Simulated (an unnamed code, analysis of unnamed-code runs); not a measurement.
**Charge state 0 of Ga_Si in SiO2 (P3_121)**

Wanted: the geometry of Ga_Si at charge 0 in SiO2 (P3_121), and the states that it brings. We take a cell of 72 host atoms with 1 Si taken out and 1 Ga put in.

Program: the unnamed code. Level of theory: plane-wave PAW DFT, PBE; relaxation and single points of a defect supercell. Results are calculated unless marked as measured.

Report form: the programs' logs are mostly left out.

### 1. Set-up

The cell holds 72 atoms: 23 Si, 48 O and 1 Ga. Cell: a = 10.042 Å, b = 10.042 Å, c = 11.019 Å, α = 90.0°, β = 90.0°, γ = 120.0°. It derives from SiO2 (space group P3_121). Nearest the centre at fractional (0.262, 0.262, 0.500): Ga10 at 0.00 Å, O14 at 1.63 Å, O9 at 1.63 Å, O4 at 1.63 Å, O16 at 1.63 Å, Si12 at 3.12 Å, Si30 at 3.12 Å, Si2 at 3.12 Å.

Screening for the image-charge correction: ε∞ = (2.49, 2.49, 2.52), ε0 = (4.64, 4.64, 4.86), computed on the host (DFPT, PBEsol, on the r2SCAN cell), and a cell off the functional's own equilibrium shifts the ionic part.

The cell's shortest repeat is 10.0 Å.

The run is spin-polarised, with the moment locked to 1 μB.

### 2. Geometry, PBE

Random displacements of about 0.05 Å break the site symmetry at the start, so that the relaxation can reach a distorted minimum if there is one. Forces are taken at the zone centre alone. The electron count is odd, so at least one spin is unpaired; this run locks the moment at 1 μB.

Contents of q0_M1.relax_smeared/input.yaml:

```yaml
crystal:
  lattice:
    - [5.02080606, 0.0, 0.0]
    - [-2.51040303, 4.34814559, 0.0]
    - [0.0, 0.0, 5.50925012]
  atoms:
    - { symbol: Si, position: [0.52352922, 0.52352922, 0.0] }
    - { symbol: Si, position: [0.0, 0.47647078, 0.66666667] }
    - { symbol: Si, position: [0.47647078, 0.0, 0.33333333] }
    - { symbol: O, position: [0.2558748, 0.41444797, 0.79447018] }
    - { symbol: O, position: [0.58555203, 0.84142683, 0.12780351] }
    - { symbol: O, position: [0.15857317, 0.7441252, 0.46113685] }
    - { symbol: O, position: [0.41444797, 0.2558748, 0.20552982] }
    - { symbol: O, position: [0.7441252, 0.15857317, 0.53886315] }
    - { symbol: O, position: [0.84142683, 0.58555203, 0.87219649] }
  supercell: [2, 2, 2]
  defects: [{ substitution: { at: 9, symbol: Ga } }]
basis:
  ecutwfc: 420
  xc_grid: 2
hamiltonian:
  xc: pbe
  pseudopotentials: { kind: paw, paw: { folder: soft_1 } }
kpoints:
  mp_grid: { grid: [1, 1, 1] }
magnetization:
  spin_polarized: true
  initial_magnetization: 1
  spin_locking: { lock_magnetization: hard }
scf:
  occupations: { method: fermi_dirac, width: 0.01 }
  max_iter: 100
output:
  forces: true
  charged_corrections: { epsilon: [2.49, 2.49, 2.52], static_epsilon: [4.64, 4.64, 4.86] }
relax:
  f_tol: 0.01
  max_steps: 80
  random_displacement: { amplitude: 0.05, seed: 5025 }
checkpoint:
  write: "../q0_M1.relax_smeared.run"
  compress: false
  write_wavefunctions: true
  write_every: 100000
```

Run with:

```bash
> dft run input.yaml --threads 4 --pin off --max-ram 11304MiB --backend cpu --events-out ev --progress --plain --runs-dir out
```

Run time: 3 min. Hardware: 4 threads of Arm Neoverse V1, shared host; peak memory 1.8 GiB; 12 min of CPU time.

Relaxation path:

| step | energy less that of the first step (eV) | largest force component (eV/Å) |
| --- | --- | --- |
| 1 | 0.0000 | 9.2088 |
| 2 | -3.2910 | 3.9810 |
| 3 | -5.0740 | 0.9056 |
| 4 | -5.2199 | 0.1595 |
| 5 | -5.2217 | 0.1566 |
| 6 | -5.2287 | 0.0311 |
| 7 | -5.2295 | 0.0132 |
| 8 | -5.2296 | 0.0036 |

The atoms that moved most (Å, from the sites as typed, ahead of the random displacement, the mean shift of all atoms taken out):

| atom | dx | dy | dz | length |
| --- | --- | --- | --- | --- |
| O14 | -0.102 | 0.282 | -0.078 | 0.310 |
| O9 | 0.295 | 0.054 | 0.078 | 0.310 |
| O4 | 0.059 | -0.101 | -0.220 | 0.249 |
| O16 | -0.117 | 0.001 | 0.220 | 0.249 |
| O34 | -0.118 | 0.127 | 0.101 | 0.201 |
| O40 | 0.169 | -0.039 | -0.101 | 0.201 |
| Si38 | 0.121 | -0.022 | -0.014 | 0.123 |
| Si30 | -0.079 | 0.093 | 0.014 | 0.123 |

The largest force component ends at 0.0036 eV/Å, within the tolerance of 0.01 eV/Å. The energy fell by 5.23 eV, counted from the randomly displaced start.

Neighbours of Ga10 at the end:

| atom | distance (Å) |
| --- | --- |
| O14 | 1.821 |
| O9 | 1.822 |
| O16 | 1.833 |
| O4 | 1.833 |
| Si2 | 3.182 |
| Si12 | 3.182 |
| Si30 | 3.196 |
| Si38 | 3.196 |

### 3. Levels and charges at this geometry

This run also reports how far each state near the gap is spread, and the spin density at the nuclei.

Contents of q0_M1.point/input.yaml:

```yaml
crystal:
  checkpoint: "../q0_M1.relax_smeared.run"
  host: checkpoint
basis:
  ecutwfc: 420
  xc_grid: 2
hamiltonian:
  xc: pbe
  pseudopotentials: { kind: paw, paw: { folder: soft_1 } }
kpoints:
  mp_grid: { grid: [1, 1, 1] }
magnetization:
  spin_polarized: true
  initial_magnetization: 1
  spin_locking: { lock_magnetization: hard }
scf:
  occupations: { method: fermi_dirac, width: 0.01 }
  max_iter: 100
output:
  forces: true
  eigenvalues: true
  charged_corrections:
    epsilon: [2.49, 2.49, 2.52]
    static_epsilon: [4.64, 4.64, 4.86]
    defect_position: [0.261765, 0.261765, 0.5]
  eigenstates: { localisation: true }
  populations: true
  efg: {}
  band_densities: [{ bands: [v1, v1] }, { bands: [c1, c1] }]
  write_density: true
  write_potential: true
  volumetric_format: npy
checkpoint:
  read: "../q0_M1.relax_smeared.run"
  write: "../q0_M1.point.run"
  compress: false
  write_wavefunctions: false
  write_every: 100000
```

Run time: 21 s. Hardware: 4 threads; peak memory 1.6 GiB.

From eigenstates.tsv, first k-point; energies on the run's zero. The participation number counts the atoms that a state is spread over, of 72; bands count from 0.

| spin | band | energy (eV) | occupation | participation | largest share on | share |
| --- | --- | --- | --- | --- | --- | --- |
| down | 190 | 1.893 | 1.00 | 33.6 | O44 | 0.05 |
| down | 191 | 1.894 | 1.00 | 31.0 | O53 | 0.06 |
| down | 192 | 1.923 | 1.00 | 34.9 | O7 | 0.06 |
| down | 193 | 1.986 | 1.00 | 15.9 | O16 | 0.12 |
| down | 194 | 2.071 | 1.00 | 17.5 | O4 | 0.11 |
| down | 195 | 2.099 | 0.99 | 16.8 | O9 | 0.14 |
| down | 196 | 2.207 | 0.01 | 10.1 | O4 | 0.16 |
| down | 197 | 7.613 | 0.00 | 64.7 | Ga10 | 0.04 |
| down | 198 | 9.164 | 0.00 | 14.0 | Ga10 | 0.21 |
| down | 199 | 9.580 | 0.00 | 62.3 | O62 | 0.02 |
| down | 200 | 9.730 | 0.00 | 46.3 | O63 | 0.04 |
| up | 191 | 1.827 | 1.00 | 33.2 | O60 | 0.06 |
| up | 192 | 1.871 | 1.00 | 32.8 | O24 | 0.05 |
| up | 193 | 1.881 | 1.00 | 39.8 | O34 | 0.04 |
| up | 194 | 1.956 | 1.00 | 40.5 | O4 | 0.04 |
| up | 195 | 1.983 | 1.00 | 30.7 | O14 | 0.07 |
| up | 196 | 2.012 | 1.00 | 38.1 | O9 | 0.05 |
| up | 197 | 7.597 | 0.00 | 63.6 | Ga10 | 0.04 |
| up | 198 | 9.123 | 0.00 | 13.7 | Ga10 | 0.21 |
| up | 199 | 9.566 | 0.00 | 62.4 | O62 | 0.02 |
| up | 200 | 9.721 | 0.00 | 46.4 | O63 | 0.04 |
| up | 201 | 9.835 | 0.00 | 65.0 | O26 | 0.03 |

Under PBE at the zone centre alone, the highest filled state is spin down, spread over 17 of 72 atoms, and the lowest empty one, 0.11 eV above it, is spin down, spread over 10 of 72 atoms.

Löwdin populations of the atoms near the centre, and their excess over far atoms of the same element, which can also hold differences between inequivalent host sites (the log counts sites from 0):

| atom | distance from the centre (Å) | electrons | excess |
| --- | --- | --- | --- |
| Ga10 | 0.09 | 11.832 | - |
| O16 | 1.78 | 6.683 | -0.071 |
| O4 | 1.78 | 6.683 | -0.071 |
| O9 | 1.87 | 6.695 | -0.059 |
| O14 | 1.88 | 6.695 | -0.059 |
| Si12 | 3.14 | 2.284 | 0.014 |
| Si2 | 3.14 | 2.284 | 0.014 |
| Si38 | 3.22 | 2.285 | 0.016 |

The largest moments in the atoms' spheres: O4 0.13, O16 0.13, O9 0.11, O14 0.11, O6 0.03, O17 0.03 μB.

Contact couplings A = (2/3) μ0 ge μB gN μN ρs / (2S h), for each element's most abundant magnetic isotope:

| atom | isotope | distance from the centre (Å) | contact spin density (e/Å³) | A (MHz) |
| --- | --- | --- | --- | --- |
| Ga10 | 69Ga | 0.09 | -0.448 | -71.4 |
| Si38 | 29Si | 3.22 | -0.0633 | 8.3 |
| Si30 | 29Si | 3.23 | -0.0633 | 8.3 |
| Si2 | 29Si | 3.14 | -0.0584 | 7.7 |
| Si12 | 29Si | 3.14 | -0.0583 | 7.7 |
| O4 | 17O | 1.78 | 0.0754 | -6.8 |
| O16 | 17O | 1.78 | 0.0753 | -6.8 |
| O9 | 17O | 1.87 | 0.0616 | -5.5 |
| O14 | 17O | 1.88 | 0.0615 | -5.5 |
| O33 | 17O | 4.32 | 0.0232 | -2.1 |

Spin density in the ac plane at fractional y = 0.262, through the centre, with atoms of Si and O and Ga within 0.45 Å of it.

Ten even steps from '_' (0.00 e/Å³) to '@' (0.16 e/Å³), each cell a mean:
```
________________________________________________________
________________________________________________________
________________________________________________________
________________________________________________________
________________________________________________________
________________________________________________________
________________________________________________________
________________________________________________________
________________________________________________________
________________________________________________________
________________________________________________________
________________________....____________________________
______________________..@@%%::______________________..__
______________________..++==..______________________..__
________====..__________________________________________
______..++==..__________________________________________
________....____________________________________________
________________________________________________________
________________________________________________________
________________________________________________________
________________________________________________________
________________________________________________________
________________________________________________________
________________________________________________________
```
Columns run along a (10.0 Å), rows up along c (11.0 Å). Atoms in or near the plane, at fractional coordinates: Si at (0.27, 0.00), Si at (0.00, 0.33), O at (0.45, 0.44), Ga at (0.27, 0.50), Si at (0.00, 0.83), O at (0.13, 0.90), O at (0.42, 0.94), Si at (0.76, 0.00), Si at (0.51, 0.33), O at (0.93, 0.44), Si at (0.77, 0.50), Si at (0.50, 0.83), O at (0.63, 0.89), O at (0.92, 0.94).

Valence density in the ac plane at fractional y = 0.262, through the centre, with atoms of Si and O and Ga within 0.45 Å of it. It is the smooth field of the valence electrons, not physical close to the nuclei.

Ten steps, logarithmic in the rise over the least value, from '_' (0 e/Å³) to '@' (27 e/Å³), each cell a mean:
```
..__....::::::....--==++==::..____..::::::....--==++++--
....::--====--....--++**++--::..::--====--....--++****==
....--==++==--......--====--....--==++==--....::--====--
....::------..______....::......::------..______....::..
............____________................____________....
::::..__________________....::::..____________________..
......____________________..::::..____________________..
____________________________....________________________
________________________________________________________
____________......______________________......__________
__________..--++==::..________________............______
__________::##@@%%==::::::::..________....__....::::::..
..______..::++%%##----==++==::..__....::::....::==++++--
::....::----::--::::--++**++--....::--==--::..::==****==
::..::--====::..__....--==--::..::--====--......--====--
....::------..________..........::::----::..____....::..
............____________................____________....
::::..____________________..::::....________________....
::::..____________________..::::..____________________..
....________________________....________________________
________________________________________________________
____________........____________________......__________
__________..........__________________..........________
________......__....::::....________......__....::::::..
```
Columns run along a (10.0 Å), rows up along c (11.0 Å). Atoms in or near the plane, at fractional coordinates: Si at (0.27, 0.00), Si at (0.00, 0.33), O at (0.45, 0.44), Ga at (0.27, 0.50), Si at (0.00, 0.83), O at (0.13, 0.90), O at (0.42, 0.94), Si at (0.76, 0.00), Si at (0.51, 0.33), O at (0.93, 0.44), Si at (0.77, 0.50), Si at (0.50, 0.83), O at (0.63, 0.89), O at (0.92, 0.94).

Electrostatic potential energy in the ac plane at fractional y = 0.262, through the centre, with atoms of Si and O and Ga within 0.45 Å of it. With pseudopotentials it is smooth inside the atoms' cores, unlike the true potential.

Values in eV, 13 rows by 16 columns, each cell a mean:
```
  4   4  -8 -20 -22 -16 -28 -11   4   5  -6 -20 -22 -18 -29 -13
-23 -15 -20  -5   5   4 -10 -22 -23 -14 -20  -4   4   4 -10 -22
-24 -14   5   9   9   8   2 -20 -24 -13   5   9   9   8   3 -20
  2   5   8   9   9   9   7   4   2   5   8   9   9   9   8   4
  9   9   9   8   7   8   9   9   9   9   9   8   7   8   9   9
  9   9   5   0   2   0   7   9  10   9   6  -7 -16  -6   6   9
  8   8   2   3   9   1  -8  -8   7   8   3 -23 -18 -23 -13  -3
 -8   1  -6  -4   0   1 -14 -24 -11  -2 -11 -13 -10  -5 -24 -21
-25 -17  -5   4   8   8   4 -20 -24 -22  -5   2   8   7   1 -24
-16  -3   7   9   9   9   6  -4 -15  -5   6   9   9   8   5  -8
  7   8   9   9   9   9   9   8   7   8   9   9   9   9   9   8
  9   9   7   3   0   5   8   9   9   9   7   4   1   5   8   9
  9   8   2 -22 -21 -16   4   9   9   8   2 -21 -21 -15   4   9
```
Columns run along a (10.0 Å; values clipped at the 3rd and 97th percentile), rows up along c (11.0 Å). Atoms in or near the plane, at fractional coordinates: Si at (0.27, 0.00), Si at (0.00, 0.33), O at (0.45, 0.44), Ga at (0.27, 0.50), Si at (0.00, 0.83), O at (0.13, 0.90), O at (0.42, 0.94), Si at (0.76, 0.00), Si at (0.51, 0.33), O at (0.93, 0.44), Si at (0.77, 0.50), Si at (0.50, 0.83), O at (0.63, 0.89), O at (0.92, 0.94).

### 4. A variation

The first relaxation is repeated from another random start, with a change in its input.

Contents of q0_M1.try0/input.yaml:

```yaml
crystal:
  lattice:
    - [5.02080606, 0.0, 0.0]
    - [-2.51040303, 4.34814559, 0.0]
    - [0.0, 0.0, 5.50925012]
  atoms:
    - { symbol: Si, position: [0.52352922, 0.52352922, 0.0] }
    - { symbol: Si, position: [0.0, 0.47647078, 0.66666667] }
    - { symbol: Si, position: [0.47647078, 0.0, 0.33333333] }
    - { symbol: O, position: [0.2558748, 0.41444797, 0.79447018] }
    - { symbol: O, position: [0.58555203, 0.84142683, 0.12780351] }
    - { symbol: O, position: [0.15857317, 0.7441252, 0.46113685] }
    - { symbol: O, position: [0.41444797, 0.2558748, 0.20552982] }
    - { symbol: O, position: [0.7441252, 0.15857317, 0.53886315] }
    - { symbol: O, position: [0.84142683, 0.58555203, 0.87219649] }
  supercell: [2, 2, 2]
  defects: [{ substitution: { at: 9, symbol: Ga } }]
basis:
  ecutwfc: 420
  xc_grid: 2
hamiltonian:
  xc: pbe
  pseudopotentials: { kind: paw, paw: { folder: soft_1 } }
kpoints:
  mp_grid: { grid: [1, 1, 1] }
magnetization:
  spin_polarized: true
  initial_magnetization: 1
  spin_locking: { lock_magnetization: hard }
scf:
  occupations: { method: fermi_dirac, width: 0.01 }
  max_iter: 100
output:
  forces: true
  charged_corrections:
    epsilon: [2.49, 2.49, 2.52]
    static_epsilon: [4.64, 4.64, 4.86]
    defect_position: [0.261765, 0.261765, 0.5]
relax:
  f_tol: 0.01
  max_steps: 40
  random_displacement: { amplitude: 0.2, seed: 5124 }
```

The job ended after 3.4 min (4 threads; peak memory 1.7 GiB; 13 min of CPU time).

The change under test: another random start. Keys that steer the run, such as step limits, occupations and the start, can differ too, as the input shows.

Step by step:

| step | energy less that of the first step (eV) | largest force component (eV/Å) |
| --- | --- | --- |
| 1 | 0.0000 | 35.9174 |
| 2 | -33.4686 | 10.9695 |
| 3 | -49.2745 | 3.4516 |
| 4 | -52.1978 | 1.2436 |
| 5 | -52.9276 | 0.3542 |
| 6 | -53.0075 | 0.0571 |
| 7 | -53.0116 | 0.0409 |
| 8 | -53.0121 | 0.0297 |
| 9 | -53.0123 | 0.0053 |
| 10 | -53.0123 | 0.0054 |

The atoms that moved most (Å, from the sites as typed, ahead of the random displacement, the mean shift of all atoms taken out):

| atom | dx | dy | dz | length |
| --- | --- | --- | --- | --- |
| O9 | 0.296 | 0.054 | 0.078 | 0.311 |
| O14 | -0.100 | 0.283 | -0.077 | 0.310 |
| O16 | -0.116 | 0.002 | 0.220 | 0.249 |
| O4 | 0.060 | -0.099 | -0.220 | 0.248 |
| O40 | 0.169 | -0.039 | -0.102 | 0.201 |
| O34 | -0.118 | 0.126 | 0.101 | 0.200 |
| Si38 | 0.121 | -0.022 | -0.015 | 0.124 |
| Si30 | -0.079 | 0.093 | 0.015 | 0.123 |

With the change (another random start) the relaxation ends 0.000 eV above the first, level with it.

From the caveats of place-levels on the PBE run of this state at the zone centre alone, each cut to its opening words:

- charge 0 (1 μB): its only k-point is the zone centre, where a defect's energies can be off by tenths of an eV or more
- charge 0 (1 μB): its displacements don't fall off away from the defect: farther atoms stand 0.06 Å off the host's places

The relaxation ends 736 meV an atom lower than the displaced start, with a largest force component of 0.0054 eV/Å.

### 5. Results

| Property | Result |
| --- | --- |
| charge | 0 |
| total moment | 1.00 μB, locked in the input |
| energy gained in the first finished relaxation of this state as set up | 5.23 eV, from the randomly displaced start |
| largest displacement from the ideal sites | 0.31 Å |
| neighbours of Ga10 | O 1.82, O 1.82, O 1.83, O 1.83, Si 3.18, Si 3.18, Si 3.20, Si 3.20 Å |
| move of Ga10 off its site | 0.09 Å |
| highest filled state at the first k-point | spin down, spread over 17 of 72 atoms |
| lowest empty state at the first k-point | 0.11 eV above it, spin down, spread over 10 of 72 atoms |
| largest moment in an atom's sphere | 0.13 μB on O4; 1 other comes within a tenth of that |
| largest contact hyperfine coupling | -71 MHz (69Ga, Ga10) |

**Reading.** At charge 0 the cell relaxes by 5.23 eV from its start (a figure that depends in part on that start) in its first finished relaxation; after the last one (PBE) atoms stand up to 0.31 Å from the ideal sites; at the first k-point the highest filled state is spread over 17 of 72 atoms and the lowest empty one lies 0.11 eV above it. place-levels (PBE) holds charge 0 at 1 μB, and puts (0/−1) at 0.72 eV above the valence top, with a gap of 5.68 eV. The energy fell by 5.230 eV from the randomly displaced start; against the sites as typed, O14 ends farthest off, by 0.31 Å, once the mean shift is taken out. With the change (another random start) the relaxation ends 0.000 eV above the first, level with it. Keep in mind: sampling at the zone centre alone can move energies of charged and open-shell states by tenths of an eV or more in cells of this size; PBE makes the gap too small and tends to spread out bound carriers.

[Logs are printed without paths, hosts, clocks, repeated set-up lines and the standing remarks that a program may print on its own settings, such as how far it seeks lower states.]

[Hosts, paths, dates, database ids (printed as entryN), source tags and the programs' standing remarks are cut or masked in the printed files.]

[A defect's name tells the site on which it was built; relaxed atoms can leave that site.]

[For some hosts the program warned that the k-mesh of the response run may be too coarse for force constants and the static dielectric constant; such warnings are not shown here.]
